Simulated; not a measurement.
# SnTe (puckered monolayer (GeS type)): band gap by G0W0 on HSE06

How far does one-shot GW move the HSE06 gap of SnTe (puckered monolayer (GeS type))?

Method: HSE06, then G0W0 on it, plane waves, PAW.

**Experimental background.**

- Gap 1.67 eV: quasiparticle gap from dI/dV band edges; scanning tunneling spectroscopy; 1.8 K; monolayer (MBE-grown SnTe perimeter of SnTe/PbTe lateral heterostructure) on graphene on 6H-SiC(0001) (“Vortex‐Oriented Ferroelectric Domains in SnTe/PbTe Monolayer Lateral Heterostructures”, 2021, pmc:11469125).

This is a report of a sequence of runs, with most program output left out.

In doubt: masses and optical values from hybrid runs of this build are listed as unsure (step 3), which bears on the screening that GW takes from such a start.

## (1) Starting point

The cell holds 4 atoms: 2 Sn and 2 Te. Cell: a = 4.559 Å, b = 4.562 Å, c = 29.500 Å, α = 90.0°, β = 90.0°, γ = 90.0°. Vacuum lies along c.

The structure was relaxed with PBE. The runs that relaxed it are not among those shown. Spin-orbit coupling is left out unless a step names it. The default PAW set here is soft_2. Its files were made with PBE. The Coulomb interaction is cut off across the vacuum.

## (2) HSE06 levels on the mesh and at the corners of the zone

HSE06 mixes in a quarter of exact exchange at short range. Exchange couples all pairs of k points, which makes a full band path dear, so levels are read on the mesh and at chosen points.

This step: DFT, HSE06, plane waves, PAW.

The input, input.yaml:

```yaml
crystal:
  lattice:
    - [4.5594486497, 0.0, 0.0]
    - [0.0, 4.5616783254, 0.0]
    - [0.0, 0.0, 29.5]
  atoms:
    - { symbol: Sn, position: [0.0553144511, 0.0, 0.5452180727] }
    - { symbol: Te, position: [0.5446855489, 0.5, 0.5535172982] }
    - { symbol: Sn, position: [0.5553144511, 0.5, 0.4547819273] }
    - { symbol: Te, position: [0.0446855489, 0.0, 0.4464827018] }
  periodic: [true, true, false]
kpoints:
  mp_grid: { grid: [4, 4, 1] }
  band_path:
    path:
      - [0.0, 0.0, 0.0]
      - [0.5, 0.0, 0.0]
      - [0.5, 0.5, 0.0]
      - [0.0, 0.5, 0.0]
      - [0.4, 0.0, 0.0]
    npoints: 1
hamiltonian:
  xc: hse06
scf:
  occupations: { method: fixed }
  n_extra_bands: 5
  convergence: { dr2_threshold: 1.0e-10 }
output:
  eigenvalues: true
```

Launch:

```
$ dft run input.yaml --threads 3 --pin off --max-ram 92160MiB --backend cuda --events-out ev --progress --plain --runs-dir out --devices 1 --max-vram 13GiB
```

Wall time 28 s (1 × NVIDIA H100 80GB HBM3 (shared by 6 runs) with 3 threads of AMD EPYC 7R13 (Zen 3), shared host); peak memory 1.7 GiB.

This step gave:

```yaml
gap: 1.030 eV
valence_top_at: k = (0.400, 0.000, 0.000)
conduction_bottom_at: k = (0.400, 0.000, 0.000)
least_direct_gap: 1.030 eV
cell_height: 29.5 Å
thickness_between_outer_atoms: 3.158 Å
ionisation_potential_top_face: 4.333 eV
electron_affinity_top_face: 3.304 eV
exact_exchange_fraction: 0.25
```

The gap is direct, at (0.400, 0.000, 0.000).

## (3) G0W0 on the 6×6×1 mesh

Now the one-shot GW correction: screening in the RPA, then the self-energy of the levels asked for.

This step: G0W0 on HSE06, plane waves, PAW.

input.yaml, the sections that differ from step 2:

```yaml
kpoints:
  mp_grid: { grid: [6, 6, 1] }
scf:
  occupations: { method: fixed }
gw:
  n_empty_bands: 747
  ecut_chi: 66.0
  qp_bands: [v2, c2]
  qp_kpoints: band_edges
  screening: { model: contour_deformation }
# crystal, hamiltonian: as in step 2
# output: removed
```

Run time: 6.9 min. Hardware: 1 × NVIDIA H100 80GB HBM3 (shared by 6 runs) with 3 threads; peak memory 7.3 GiB.

This step gave:

| Quantity | Value |
| --- | --- |
| bands summed | 777 |
| plane waves in the screening matrix | 731 |
| q-points in the mesh | 36 |
| G0W0 gap on the mesh | 1.756 eV |
| k of the valence top | 0.3333, 0, 0 |
| k of the conduction bottom | 0.3333, 0.1667, 0 |
| starting gap on the mesh | 1.559 eV |
| Z at the valence top | 0.7324 |
| Z at the conduction bottom | 0.7358 |
| least direct G0W0 gap on the computed points | 1.883 eV |

The gap on the mesh goes from 1.56 eV to 1.76 eV, a correction of +0.20 eV. Between the two edge states, bare exchange in place of the xc potential would open the gap by 3.44 eV, and correlation takes back 3.24 eV. The start differs from the 1.03 eV found before because this mesh misses an edge.

Limits: finite bands, cutoff and mesh; coarse mesh for a sheet; no spin-orbit coupling. v1 is the top filled band, c1 the lowest empty one. The levels before and after the correction (eV, zero at the valence-band top of each column):

```csv
,conduction bottom,valence top
HSE06,1.56,0.00
G0W0,1.76,0.00
```

```
                    level  occupation  energy (eV)
HSE06      (0.333 0 0) v2           2       -1.120
HSE06      (0.333 0 0) v1           2        0.000
HSE06      (0.333 0 0) c1           0        1.697
HSE06      (0.333 0 0) c2           0        1.876
HSE06  (0.333 0.167 0) v2           2       -1.087
HSE06  (0.333 0.167 0) v1           2       -0.263
HSE06  (0.333 0.167 0) c1           0        1.559
HSE06  (0.333 0.167 0) c2           0        2.316
 G0W0      (0.333 0 0) v2           2       -1.147
 G0W0      (0.333 0 0) v1           2        0.000
 G0W0      (0.333 0 0) c1           0        1.883
 G0W0      (0.333 0 0) c2           0        2.057
 G0W0  (0.333 0.167 0) v2           2       -1.111
 G0W0  (0.333 0.167 0) v1           2       -0.256
 G0W0  (0.333 0.167 0) c1           0        1.756
 G0W0  (0.333 0.167 0) c2           0        2.425
```

The parts of the quasiparticle energy at the two band edges (eV; QP = start + Σx + Σc − Vxc):

| run | edge | start | Σx | Σc | Vxc | Z | QP |
| --- | --- | --- | --- | --- | --- | --- | --- |
| G0W0 | valence top | -4.61 | -14.27 | 0.25 | -13.95 | 0.73 | -4.68 |
| G0W0 | conduction bottom | -3.05 | -8.21 | -2.99 | -11.33 | 0.74 | -2.92 |

For a hybrid start, Vxc holds its share of exact exchange.

## (4) What came out

* HSE06 gap: 1.03 eV, direct
* G0W0 gap on the mesh: 1.76 eV, from k = (0.333, 0.000, 0.000) to k = (0.333, 0.167, 0.000)
* GW settings: 6×6×1 mesh, 747 empty bands, screening to 66 eV
* known limits: not at the basis limit; coarse mesh for a sheet; no spin-orbit coupling

**Reading.** The starting gap on the GW mesh lies 0.53 eV above that of the first step, which used other files or more points, so the gap over the zone is lower by roughly that much. The correction moves the gap on the mesh from 1.56 eV to 1.76 eV (+0.20 eV): the valence edge shifts by −0.07 eV and the conduction edge by +0.13 eV on the run's own scale; in a sheet such absolute shifts are far from their band limit. Z is 0.73 and 0.74 at the edges, as usual for well-defined quasiparticles. The GW step took 6.9 min, about 15 times the 28 s of the HSE06 step. Bands and cutoff are finite, so the gap is not at the basis limit. The miss can reach some tenths of an eV and take either sign; the mesh is an error of its own. Against experiment, by G0W0@HSE06: the gap of 1.76 eV lies +0.09 eV from the measured 1.67 eV (electronic, 1.8 K, on graphene on 6H-SiC(0001), 2021). The computed sheet is free-standing; a substrate or cover screens it further and lowers both gap and binding, while the exciton line moves little. The calculation has static nuclei and no excitons; a measured gap holds zero-point and thermal motion, which mostly lowers it. With atoms this heavy the missing spin-orbit coupling can matter too. The mesh in the plane is coarse for a sheet; gap and any exciton binding can still move on denser ones.

[Paths, hosts, dates, memory and timing lines, banners, echoed tables and standing remarks are left out of the program output.]

[Logs are printed without paths, hosts, clocks, repeated set-up lines and the standing remarks that a program may print on its own settings, such as how far it seeks lower states.]

[Runs of the session that timed out or met a known fault of the program may be left out.]

[Cells called generated may have been cut or substituted from an entry of the Crystallography Open Database or the Materials Project.]

[Hosts, paths, dates, database ids (printed as entryN), source tags and the programs' standing remarks are cut or masked in the printed files.]
